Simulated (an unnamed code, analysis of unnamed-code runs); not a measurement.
# V_N (+1) in a 54-atom cell of AlN (F-43m)

Wanted: the geometry of V_N at charge +1 in AlN (F-43m), and the states that it brings. We take a cell of 54 host atoms with 1 N taken out.

Program: the unnamed code. Level of theory: plane-wave PAW DFT, PBE; relaxation and single points of a defect supercell at fixed charge in a uniform background. Results are calculated unless marked as measured.

Most raw output is cut from this account.

## (1) Set-up

The cell holds 53 atoms: 27 Al and 26 N. Its edges and angles: a = 9.339 Å, b = 9.339 Å, c = 9.339 Å, α = 60.0°, β = 60.0°, γ = 60.0°. It derives from AlN (space group F-43m). Nearest the centre at fractional (0.417, 0.417, 0.417): Al28 at 1.91 Å, Al32 at 1.91 Å, Al44 at 1.91 Å, Al27 at 1.91 Å, N45 at 3.11 Å, N33 at 3.11 Å, N43 at 3.11 Å, N29 at 3.11 Å. The cell carries charge +1.

Coordinates:

```xyz
53
Lattice="0.0000 6.6037 6.6037 6.6037 0.0000 6.6037 6.6037 6.6037 0.0000" Properties=species:S:1:pos:R:3 pbc="T T T"
Al    0.0000    0.0000    0.0000
N     1.1006    1.1006    1.1006
Al    2.2012    2.2012    0.0000
N     3.3019    3.3019    1.1006
Al    4.4025    4.4025    0.0000
N     5.5031    5.5031    1.1006
Al    2.2012    0.0000    2.2012
N     3.3019    1.1006    3.3019
Al    4.4025    2.2012    2.2012
N     5.5031    3.3019    3.3019
Al    6.6037    4.4025    2.2012
N     7.7044    5.5031    3.3019
Al    4.4025    0.0000    4.4025
N     5.5031    1.1006    5.5031
Al    6.6037    2.2012    4.4025
N     7.7044    3.3019    5.5031
Al    8.8050    4.4025    4.4025
N     9.9056    5.5031    5.5031
Al    0.0000    2.2012    2.2012
N     1.1006    3.3019    3.3019
Al    2.2012    4.4025    2.2012
N     3.3019    5.5031    3.3019
Al    4.4025    6.6037    2.2012
N     5.5031    7.7044    3.3019
Al    2.2012    2.2012    4.4025
N     3.3019    3.3019    5.5031
Al    4.4025    4.4025    4.4025
Al    6.6037    6.6037    4.4025
N     7.7044    7.7044    5.5031
Al    4.4025    2.2012    6.6037
N     5.5031    3.3019    7.7044
Al    6.6037    4.4025    6.6037
N     7.7044    5.5031    7.7044
Al    8.8050    6.6037    6.6037
N     9.9056    7.7044    7.7044
Al    0.0000    4.4025    4.4025
N     1.1006    5.5031    5.5031
Al    2.2012    6.6037    4.4025
N     3.3019    7.7044    5.5031
Al    4.4025    8.8050    4.4025
N     5.5031    9.9056    5.5031
Al    2.2012    4.4025    6.6037
N     3.3019    5.5031    7.7044
Al    4.4025    6.6037    6.6037
N     5.5031    7.7044    7.7044
Al    6.6037    8.8050    6.6037
N     7.7044    9.9056    7.7044
Al    4.4025    4.4025    8.8050
N     5.5031    5.5031    9.9056
Al    6.6037    6.6037    8.8050
N     7.7044    7.7044    9.9056
Al    8.8050    8.8050    8.8050
N     9.9056    9.9056    9.9056
```

The host's dielectric constants go in as inputs: 4.64 for the electrons alone, 8.51 with the ions, computed on the host (DFPT, PBEsol, on the r2SCAN cell), and a cell off the functional's own equilibrium shifts the ionic part.

The cell's shortest repeat is 9.3 Å.

## (2) Geometry, PBE

Each atom starts 0.05 Å or so off its site in a random direction: a symmetric start keeps its symmetry, and would miss off-centre moves and Jahn–Teller distortions. Forces are taken at the zone centre alone. The cell holds 1 electron fewer than the neutral one, with a uniform background that keeps it neutral on the whole.

Contents of qp1.relax_smeared/input.yaml:

```yaml
crystal:
  lattice:
    - [0.0, 2.20124979, 2.20124979]
    - [2.20124979, 0.0, 2.20124979]
    - [2.20124979, 2.20124979, 0.0]
  atoms:
    - { symbol: Al, position: [0.0, 0.0, 0.0] }
    - { symbol: "N", position: [0.25, 0.25, 0.25] }
  supercell: [3, 3, 3]
  defects: [{ vacancy: 27 }]
total_charge: 1
basis:
  ecutwfc: 420
  xc_grid: 2
hamiltonian:
  xc: pbe
  pseudopotentials: { kind: paw, paw: { folder: soft_1 } }
kpoints:
  mp_grid: { grid: [1, 1, 1] }
scf:
  occupations: { method: fermi_dirac, width: 0.01 }
  max_iter: 60
output:
  forces: true
  charged_corrections: { epsilon: 4.64, static_epsilon: 8.51 }
relax:
  f_tol: 0.01
  max_steps: 80
  random_displacement: { amplitude: 0.05, seed: 1736 }
checkpoint:
  write: "../qp1.relax_smeared.run"
  compress: false
  write_wavefunctions: true
  write_every: 100000
```

Command:

```console
dft run input.yaml --threads 4 --pin off --max-ram 7536MiB --backend cpu --events-out ev --progress --plain --runs-dir out
```

It took 12 s on 4 threads of Arm Neoverse V1, shared host; peak memory 0.63 GiB.

Step by step:

```tsv
step	energy less that of the first step (eV)	largest force component (eV/Å)
1	0.0000	1.8166
2	-1.2077	1.0264
3	-1.6922	0.0408
4	-1.6922	0.0408
5	-1.6930	0.0009
6	-1.6930	0.0009
```

The atoms that moved most (Å, from the sites as typed, ahead of the random displacement, the mean shift of all atoms taken out):

```tsv
atom	dx	dy	dz	length
Al28	0.040	0.040	-0.040	0.069
Al32	0.040	-0.040	0.040	0.069
Al44	-0.040	0.039	0.040	0.069
Al27	-0.039	-0.039	-0.039	0.068
Al48	0.001	0.001	0.011	0.011
Al42	-0.011	0.001	-0.001	0.011
Al17	0.011	0.001	0.001	0.011
Al46	-0.001	0.011	-0.001	0.011
```

The largest force component ends at 0.0009 eV/Å, within the tolerance of 0.01 eV/Å. The energy fell by 1.69 eV, counted from the randomly displaced start.

The atoms nearest to the centre after the run:

```tsv
atom	distance (Å)
Al27	1.970
Al28	1.974
Al44	1.977
Al32	1.979
N22	3.104
N10	3.105
N24	3.106
N12	3.107
N26	3.107
N39	3.108
N16	3.110
N29	3.111
N43	3.111
N31	3.112
N45	3.113
N33	3.114
```

## (3) Single point on the relaxed structure

The relaxed structure is kept and the sampling changed to a 2×2×2 shifted mesh. This run also reports how far each state near the gap is spread.

The sampling is now a 2×2×2 shifted mesh.

Contents of qp1.point/input.yaml:

```yaml
crystal:
  checkpoint: "../qp1.relax_smeared.run"
  host: checkpoint
total_charge: 1
basis:
  ecutwfc: 420
  xc_grid: 2
hamiltonian:
  xc: pbe
  pseudopotentials: { kind: paw, paw: { folder: soft_1 } }
kpoints:
  mp_grid: { grid: [2, 2, 2], shift: [0.5, 0.5, 0.5] }
scf:
  occupations: { method: fermi_dirac, width: 0.01 }
  max_iter: 60
output:
  forces: true
  eigenvalues: true
  charged_corrections:
    epsilon: 4.64
    static_epsilon: 8.51
    defect_position: [0.416667, 0.416667, 0.416667]
  eigenstates: { localisation: true }
  populations: true
  band_densities: [{ bands: [v1, v1] }, { bands: [c1, c1] }]
  write_density: true
  write_potential: true
  volumetric_format: npy
checkpoint:
  read: "../qp1.relax_smeared.run"
  write: "../qp1.point.run"
  compress: false
  write_wavefunctions: false
  write_every: 100000
```

Wall time 28 s (4 threads); peak memory 1.9 GiB.

Under PBE at a 2×2×2 shifted mesh the largest force component on this structure is 0.09 eV/Å.

From eigenstates.tsv, first k-point; energies on the run's zero. The participation number counts the atoms that a state is spread over, of 53; bands count from 0.

```tsv
spin	band	energy (eV)	occupation	participation	largest share on	share
both	99	6.232	2.00	31.2	N6	0.04
both	100	6.305	2.00	30.2	N49	0.06
both	101	6.305	2.00	30.2	N41	0.06
both	102	6.528	2.00	26.7	N6	0.06
both	103	6.528	2.00	26.7	N37	0.06
both	104	6.865	2.00	12.6	Al28	0.13
both	105	10.454	0.00	16.1	Al27	0.17
both	106	10.909	0.00	15.4	Al28	0.16
both	107	10.909	0.00	15.4	Al32	0.16
both	108	11.038	0.00	47.7	Al27	0.03
both	109	11.095	0.00	44.7	Al28	0.05
```

Under PBE at the first k-point of a 2×2×2 shifted mesh, the highest filled state is spread over 13 of 53 atoms, and the lowest empty one, 3.59 eV above it, is spread over 16 of 53 atoms.

Valence electrons by atom (Löwdin), nearest atoms first, with the excess over far atoms of the same element, which can also hold differences between inequivalent host sites (the log counts sites from 0):

```tsv
atom	distance from the centre (Å)	electrons	excess
Al27	1.97	2.109	0.168
Al28	1.97	2.108	0.167
Al44	1.98	2.108	0.167
Al32	1.98	2.108	0.167
N22	3.10	5.975	-0.010
N10	3.10	5.975	-0.010
N24	3.11	5.975	-0.009
N12	3.11	5.975	-0.009
```

Smooth density of the highest filled band in the ac plane at fractional y = 0.417, through the centre, with atoms of N within 0.45 Å of it.

Values in Å⁻³, 13 rows by 16 columns, each cell a mean:
```
0.00 0.00 0.00 0.00 0.00 0.00 0.01 0.01 0.00 0.00 0.00 0.00 0.00 0.01 0.01 0.00
0.01 0.00 0.00 0.00 0.00 0.01 0.01 0.01 0.00 0.00 0.00 0.00 0.00 0.00 0.00 0.01
0.04 0.03 0.00 0.00 0.00 0.01 0.04 0.03 0.00 0.00 0.00 0.00 0.00 0.00 0.00 0.01
0.01 0.03 0.04 0.01 0.00 0.01 0.05 0.03 0.00 0.00 0.00 0.00 0.01 0.00 0.00 0.00
0.00 0.01 0.01 0.00 0.01 0.01 0.01 0.01 0.00 0.00 0.00 0.00 0.00 0.00 0.00 0.00
0.00 0.00 0.00 0.01 0.03 0.06 0.05 0.02 0.00 0.00 0.00 0.00 0.00 0.00 0.00 0.00
0.01 0.01 0.01 0.01 0.04 0.09 0.10 0.07 0.02 0.00 0.01 0.01 0.01 0.01 0.00 0.01
0.04 0.05 0.04 0.01 0.03 0.09 0.11 0.11 0.07 0.02 0.01 0.06 0.05 0.03 0.01 0.01
0.01 0.01 0.01 0.01 0.01 0.05 0.09 0.09 0.08 0.05 0.01 0.01 0.01 0.01 0.01 0.00
0.00 0.00 0.00 0.00 0.00 0.01 0.02 0.03 0.03 0.02 0.00 0.00 0.00 0.00 0.00 0.00
0.00 0.00 0.00 0.00 0.00 0.01 0.02 0.01 0.00 0.00 0.01 0.02 0.01 0.00 0.00 0.00
0.00 0.01 0.00 0.00 0.00 0.01 0.05 0.03 0.00 0.00 0.01 0.05 0.02 0.01 0.00 0.00
0.00 0.00 0.00 0.00 0.00 0.01 0.04 0.03 0.00 0.00 0.00 0.00 0.04 0.03 0.01 0.00
```
Columns run along a (9.3 Å), rows up along c (9.3 Å). Atoms in or near the plane, at fractional coordinates: N at (0.08, 0.08), N at (0.08, 0.42), N at (0.08, 0.75), N at (0.42, 0.08), N at (0.42, 0.75), N at (0.75, 0.08), N at (0.75, 0.42), N at (0.75, 0.75).

Smooth density of the lowest empty band in the ac plane at fractional y = 0.417, through the centre, with atoms of N within 0.45 Å of it.

Values in units of 1e-2 Å⁻³, 13 rows by 16 columns, each cell a mean:
```
0.3 0.1 0.1 0.1 0.3 0.6 0.7 0.5 0.2 0.1 0.1 0.1 0.2 0.4 0.8 0.7
0.5 0.1 0.1 0.1 0.1 0.4 0.6 0.5 0.3 0.1 0.1 0.1 0.1 0.2 0.5 0.7
0.4 0.5 0.3 0.1 0.1 0.5 1.1 0.7 0.2 0.1 0.0 0.2 0.2 0.1 0.2 0.3
0.2 2.0 1.8 0.2 0.2 0.5 3.3 1.9 0.2 0.1 0.1 0.3 0.3 0.2 0.1 0.1
0.1 0.2 0.3 0.4 1.3 1.3 0.7 0.6 0.2 0.1 0.1 0.1 0.1 0.1 0.1 0.1
0.1 0.1 0.3 0.9 2.2 3.1 2.6 1.3 0.5 0.2 0.1 0.1 0.1 0.1 0.2 0.1
0.4 1.0 0.3 0.9 1.8 1.7 1.6 1.8 1.6 0.6 0.4 0.9 0.4 0.3 0.3 0.3
1.0 2.6 2.4 0.6 2.2 2.1 0.7 0.9 2.3 1.9 0.5 3.5 1.8 0.8 0.6 0.6
0.5 0.3 0.7 0.3 1.4 3.2 2.5 1.4 2.3 3.1 1.2 0.5 0.8 0.3 0.5 0.6
0.2 0.1 0.1 0.1 0.3 1.1 1.9 1.7 1.7 1.9 1.1 0.3 0.1 0.1 0.1 0.3
0.1 0.1 0.1 0.1 0.1 0.4 0.8 0.5 0.6 0.5 0.2 0.6 0.2 0.1 0.1 0.1
0.2 0.3 0.2 0.1 0.1 0.4 2.9 2.2 0.2 0.1 0.3 2.4 1.2 0.1 0.1 0.1
0.1 0.2 0.1 0.1 0.3 0.5 1.0 0.8 0.2 0.1 0.1 0.3 0.3 0.4 0.4 0.2
```
Columns run along a (9.3 Å), rows up along c (9.3 Å). Atoms in or near the plane, at fractional coordinates: N at (0.08, 0.08), N at (0.08, 0.42), N at (0.08, 0.75), N at (0.42, 0.08), N at (0.42, 0.75), N at (0.75, 0.08), N at (0.75, 0.42), N at (0.75, 0.75).

Electrostatic potential energy in the ac plane at fractional y = 0.417, through the centre, with atoms of N within 0.45 Å of it. With pseudopotentials it is smooth inside the atoms' cores, unlike the true potential.

Ten even steps from '_' (-40 eV) to '@' (11 eV), each cell a mean:
```
**##@@@@@@@@##******%%@@@@@@%%******##%%@@@@@@%%****
**##%%@@@@@@%%##****##@@@@@@@@%%******%%@@@@@@@@##**
##%%@@@@@@@@@@@@%%##%%@@@@@@@@@@%%####%%@@@@@@@@@@%%
%%##%%@@@@@@@@@@@@####@@@@@@@@@@@@%%##%%@@@@@@@@@@@@
++::--##@@@@@@@@%%==::==%%@@@@@@@@##--::**@@@@@@@@@@
**____::##@@%%%%%%==____==%%@@@@@@##::____**@@@@@@@@
%%==__..++%%########::__::##%%####%%++..__==%%%%####
####**++##%%******####++++%%%%******####++**%%##****
**##@@@@@@@@##******%%@@@@@@%%******##%%@@@@@@%%****
**##%%@@@@@@%%##****##@@@@@@@@%%******%%@@@@@@@@##**
##%%@@@@@@@@@@%%%%##%%@@@@@@@@@@%%####%%@@@@@@@@@@%%
%%##%%@@@@@@@@@@@@@@@@@@@@@@@@@@@@%%##%%@@@@@@@@@@@@
++::--##@@@@@@@@@@@@@@@@@@@@@@@@@@##--::**@@@@@@@@@@
**____::##@@@@@@@@@@@@@@@@@@@@@@@@##::__..**@@@@@@@@
%%==__..++%%####%%@@@@@@@@@@%%####%%++..__==%%%%####
####**++##%%******##@@@@@@@@%%******####++**%%##****
**##@@@@@@%%##******%%@@@@@@%%********%%@@@@@@%%****
**##%%@@@@@@%%******##@@@@@@@@%%******##@@@@@@@@##**
##%%%%@@@@@@@@%%####%%@@@@@@@@@@%%####%%@@@@@@@@@@%%
%%##%%@@@@@@@@@@@@####@@@@@@@@@@@@%%##%%@@@@@@@@@@@@
++::--##@@@@@@@@%%==::==%%@@@@@@@@##--::**@@@@@@@@@@
**____::%%@@@@@@%%==____==%%@@@@@@##::____**@@@@@@@@
%%==__..++%%####%%##::__::##%%####%%++..__==%%%%####
##%%**++##%%******####++++%%%%******####++**%%##****
```
Columns run along a (9.3 Å; values clipped at the 3rd and 97th percentile), rows up along c (9.3 Å). Atoms in or near the plane, at fractional coordinates: N at (0.08, 0.08), N at (0.08, 0.42), N at (0.08, 0.75), N at (0.42, 0.08), N at (0.42, 0.75), N at (0.75, 0.08), N at (0.75, 0.42), N at (0.75, 0.75).

## (4) One more run at this charge

The same structure is run with another model, to see what that does to the forces and levels; the change is named below.

Contents of qp1.try0/input.yaml:

```yaml
crystal:
  lattice:
    - [0.0, 6.60374937, 6.60374937]
    - [6.60374937, 0.0, 6.60374937]
    - [6.60374937, 6.60374937, 0.0]
  atoms:
    - { symbol: Al, position: [0.00012052, 0.00033692, -0.00036486] }
    - { symbol: "N", position: [0.08364481, 0.08386235, 0.08315822] }
    - { symbol: Al, position: [0.00102487, 0.001247, 0.33241143] }
    - { symbol: "N", position: [0.08363488, 0.08385345, 0.41645286] }
    - { symbol: Al, position: [0.00011823, 0.00032967, 0.66702152] }
    - { symbol: "N", position: [0.08366368, 0.08387648, 0.749783] }
    - { symbol: Al, position: [0.00102019, 0.33312047, 0.00055034] }
    - { symbol: "N", position: [0.08363674, 0.41713757, 0.08317245] }
    - { symbol: Al, position: [0.00101855, 0.33310914, 0.33242826] }
    - { symbol: "N", position: [0.08358923, 0.41766845, 0.41697665] }
    - { symbol: Al, position: [-0.00044605, 0.33286528, 0.66734157] }
    - { symbol: "N", position: [0.08358335, 0.41767478, 0.74887093] }
    - { symbol: Al, position: [0.00011354, 0.66770588, -0.0003519] }
    - { symbol: "N", position: [0.08365883, 0.75048135, 0.08318344] }
    - { symbol: Al, position: [-0.00044882, 0.66803794, 0.33216823] }
    - { symbol: "N", position: [0.08358557, 0.74957221, 0.41696973] }
    - { symbol: Al, position: [-0.00044592, 0.66804619, 0.66733691] }
    - { symbol: "N", position: [0.08365173, 0.75047639, 0.74979522] }
    - { symbol: Al, position: [0.33289895, 0.00124459, 0.00054128] }
    - { symbol: "N", position: [0.41692346, 0.08385134, 0.08316389] }
    - { symbol: Al, position: [0.33289167, 0.00124462, 0.33241707] }
    - { symbol: "N", position: [0.41745256, 0.08381048, 0.41696606] }
    - { symbol: Al, position: [0.33265319, -0.00022681, 0.6673326] }
    - { symbol: "N", position: [0.41745896, 0.08380975, 0.74886108] }
    - { symbol: Al, position: [0.33289124, 0.33310984, 0.00055536] }
    - { symbol: "N", position: [0.41744802, 0.41767069, 0.08310981] }
    - { symbol: Al, position: [0.33063612, 0.33085805, 0.33015928] }
    - { symbol: Al, position: [0.33061914, 0.33084802, 0.67548003] }
    - { symbol: "N", position: [0.41744612, 0.41766823, 0.74887431] }
    - { symbol: Al, position: [0.3326452, 0.66803534, -0.00092472] }
    - { symbol: "N", position: [0.41745734, 0.74956761, 0.08310221] }
    - { symbol: Al, position: [0.33062564, 0.67617031, 0.3301459] }
    - { symbol: "N", position: [0.41744418, 0.7495629, 0.41697507] }
    - { symbol: Al, position: [0.33263929, 0.66803725, 0.66734175] }
    - { symbol: "N", position: [0.41699789, 0.7504976, 0.74979835] }
    - { symbol: Al, position: [0.66749616, 0.00032523, -0.0003586] }
    - { symbol: "N", position: [0.75026878, 0.08386913, 0.08317607] }
    - { symbol: Al, position: [0.66781608, -0.00023047, 0.33216698] }
    - { symbol: "N", position: [0.74934725, 0.08381197, 0.41696474] }
    - { symbol: Al, position: [0.66782318, -0.0002282, 0.66733473] }
    - { symbol: "N", position: [0.75026585, 0.08386326, 0.74978853] }
    - { symbol: Al, position: [0.66781469, 0.33285783, -0.0009239] }
    - { symbol: "N", position: [0.74934665, 0.41767251, 0.08310308] }
    - { symbol: Al, position: [0.67594647, 0.33085212, 0.33014087] }
    - { symbol: "N", position: [0.74933767, 0.41766104, 0.41697916] }
    - { symbol: Al, position: [0.66781557, 0.33285005, 0.66734756] }
    - { symbol: "N", position: [0.75027717, 0.41721425, 0.749798] }
    - { symbol: Al, position: [0.66782418, 0.66803849, -0.00093213] }
    - { symbol: "N", position: [0.75026324, 0.75047064, 0.08318364] }
    - { symbol: Al, position: [0.66781557, 0.66802954, 0.33216929] }
    - { symbol: "N", position: [0.75027711, 0.75049295, 0.41652139] }
    - { symbol: Al, position: [0.66695634, 0.66716973, 0.66648296] }
    - { symbol: "N", position: [0.75027802, 0.75049713, 0.74979153] }
  host:
    repeats: [3, 3, 3]
    atoms:
      - { symbol: Al, position: [0.0, 0.0, 0.0] }
      - { symbol: "N", position: [0.25, 0.25, 0.25] }
total_charge: 1
basis:
  ecutwfc: 420
  xc_grid: 2
hamiltonian:
  xc: rpbe
  pseudopotentials: { kind: paw, paw: { folder: soft_1 } }
kpoints:
  mp_grid: { grid: [1, 1, 1] }
scf:
  occupations: { method: fermi_dirac, width: 0.01 }
  max_iter: 60
output:
  forces: true
  eigenvalues: true
  charged_corrections:
    epsilon: 4.64
    static_epsilon: 8.51
    defect_position: [0.416667, 0.416667, 0.416667]
```

The job ended after 3.1 s (4 threads; peak memory 0.61 GiB).

The change under test: hamiltonian.xc = "rpbe" (was "pbe"). Keys that steer the run, such as step limits, occupations and the start, can differ too, as the input shows.

With another functional, other potentials or another cell content the total energies don't compare. The largest force component is 0.061 eV/Å, against 0.001 at the end of the first run.

From the caveats of place-levels on the PBE run of this state at a 2×2×2 shifted mesh, each cut to its opening words:

- charge +1: it parts from the run at its places by a charge that spreads by about 2 Å along one vector (1.3 Å or more is wide), by its potential at epsilon 4.64, taken for [...]
- charge +1: its alignment with the host at atomic sites is doubtful: the mean over the far sites moves by -0.1347 eV from their farther parts to their nearer, more than [...]

The largest force, 0.10 eV/Å, shows that the atoms would still move at this level, mesh and basis.

## (5) Summary of results

| Property | Result |
| --- | --- |
| charge | +1 |
| total moment | none, the run has no spin polarisation |
| energy gained in the first finished relaxation of this state as set up | 1.69 eV, from the randomly displaced start |
| largest displacement from the ideal sites | 0.07 Å |
| atoms nearest to the centre | Al 1.97, Al 1.97, Al 1.98, Al 1.98, N 3.10, N 3.10, N 3.11, N 3.11, N 3.11, N 3.11, N 3.11, N 3.11, N 3.11, N 3.11 Å |
| highest filled state at the first k-point | spread over 13 of 53 atoms |
| lowest empty state at the first k-point | 3.59 eV above it, spread over 16 of 53 atoms |

**Reading.** At charge +1 the cell relaxes by 1.69 eV from its start (a figure that depends in part on that start) in its first finished relaxation; after the last one (PBE) atoms stand up to 0.07 Å from the ideal sites; at the first k-point the highest filled state is spread over 13 of 53 atoms and the lowest empty one lies 3.59 eV above it. place-levels (PBE) holds charge +1 at 0 μB, and puts (+2/+1) at 0.00 eV (with band filling) and (+1/0) at 3.26 eV above the valence top, with a gap of 3.31 eV. The energy fell by 1.693 eV from the randomly displaced start; against the sites as typed, Al28 ends farthest off, by 0.07 Å, once the mean shift is taken out. Against a neutral run at the same places, place-levels reads the difference in charge as wide (2.03 Å where it is widest against the cell, wide from 1.32 Å); the carrier so read can be that of either run. Keep in mind: PBE makes the gap too small and tends to spread out bound carriers.

[Logs are printed without paths, hosts, clocks, repeated set-up lines and the standing remarks that a program may print on its own settings, such as how far it seeks lower states.]

[Hosts, paths, dates, database ids (printed as entryN), source tags and the programs' standing remarks are cut or masked in the printed files.]

[A defect's name tells the site on which it was built; relaxed atoms can leave that site.]

[For some hosts the program warned that the k-mesh of the response run may be too coarse for force constants and the static dielectric constant; such warnings are not shown here.]
